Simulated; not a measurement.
System: LaNbO4 (C2/c).

```cif
data_structure
_symmetry_space_group_name_H-M 'P 1'
_symmetry_Int_Tables_number 1
_cell_length_a 6.8298
_cell_length_b 6.8298
_cell_length_c 5.2013
_cell_angle_alpha 110.606
_cell_angle_beta 110.606
_cell_angle_gamma 114.977
_cell_volume 166.22
loop_
_atom_site_label
_atom_site_type_symbol
_atom_site_fract_x
_atom_site_fract_y
_atom_site_fract_z
_atom_site_occupancy
La1 La 0.62998 0.37002 0.25000 1
La2 La 0.37002 0.62998 0.75000 1
Nb3 Nb 0.10210 0.89790 0.25000 1
Nb4 Nb 0.89790 0.10210 0.75000 1
O5 O 0.05525 0.64923 0.34152 1
O6 O 0.35077 0.94475 0.15848 1
O7 O 0.94475 0.35077 0.65848 1
O8 O 0.64923 0.05525 0.84152 1
O9 O 0.79536 0.73160 0.81300 1
O10 O 0.26840 0.20464 0.68700 1
O11 O 0.20464 0.26840 0.18700 1
O12 O 0.73160 0.79536 0.31300 1
```

Geometry: measured cell, ions relaxed with LDA. The runs that relaxed it are not among those shown. Spin-orbit coupling is left out unless a run names it. PAW set soft_2, made with PBE.

Gaps computed with an electronic-structure code without a self-energy: LDA 3.66 eV, LDA+SOC 3.66 eV and PBE0 6.00 eV.

What gap should G0W0 on LDA give (4×4×4 mesh, 763 empty bands, screening to 160 eV, default PAW files)?

About 5.36 eV: on its mesh the run moves the gap from 3.66 eV by +1.70 eV. Among the scalar-relativistic levels given, PBE0 is nearest (+0.64 eV). Bands and cutoff are finite, so the gap is not at the basis limit. The miss can reach some tenths of an eV and take either sign; the mesh is an error of its own. Empty 4f levels lie among the conduction bands. Their place in the start is unsure; it enters the screening, and the edge itself where they lie low. The many-body steps are scalar-relativistic: spin-orbit coupling is not in them.

Measured cost of this study's runs, whether or not they are used above (LaNbO4, 12 atoms, cutoff 420 eV), all on 1 × NVIDIA GB200 (shared by up to 2 runs) with 24 threads of Arm Neoverse V2, shared host:

| run | level | k-mesh | empty bands | screening cutoff | frequencies | wall time |
| --- | --- | --- | --- | --- | --- | --- |
| SCF and bands | LDA | 6×6×6 | – | – | – | 1.8 s |
| G0W0 | LDA | 4×4×4 | 763 | 160 eV | contour deformation | 61 s |
| SCF and bands | LDA, spin-orbit | 6×6×6 | – | – | – | 4 s |
| SCF and bands | PBE0 | 4×4×4 | – | – | – | 14 s |

[Paths, hosts, dates, memory and timing lines, banners, echoed tables and standing remarks are left out of the program output.]

[Logs are printed without paths, hosts, clocks, repeated set-up lines and the standing remarks that a program may print on its own settings, such as how far it seeks lower states.]

[Runs of the session that timed out or met a known fault of the program may be left out.]

[Cells called generated may have been cut or substituted from an entry of the Crystallography Open Database or the Materials Project.]

[Hosts, paths, dates, database ids (printed as entryN), source tags and the programs' standing remarks are cut or masked in the printed files.]
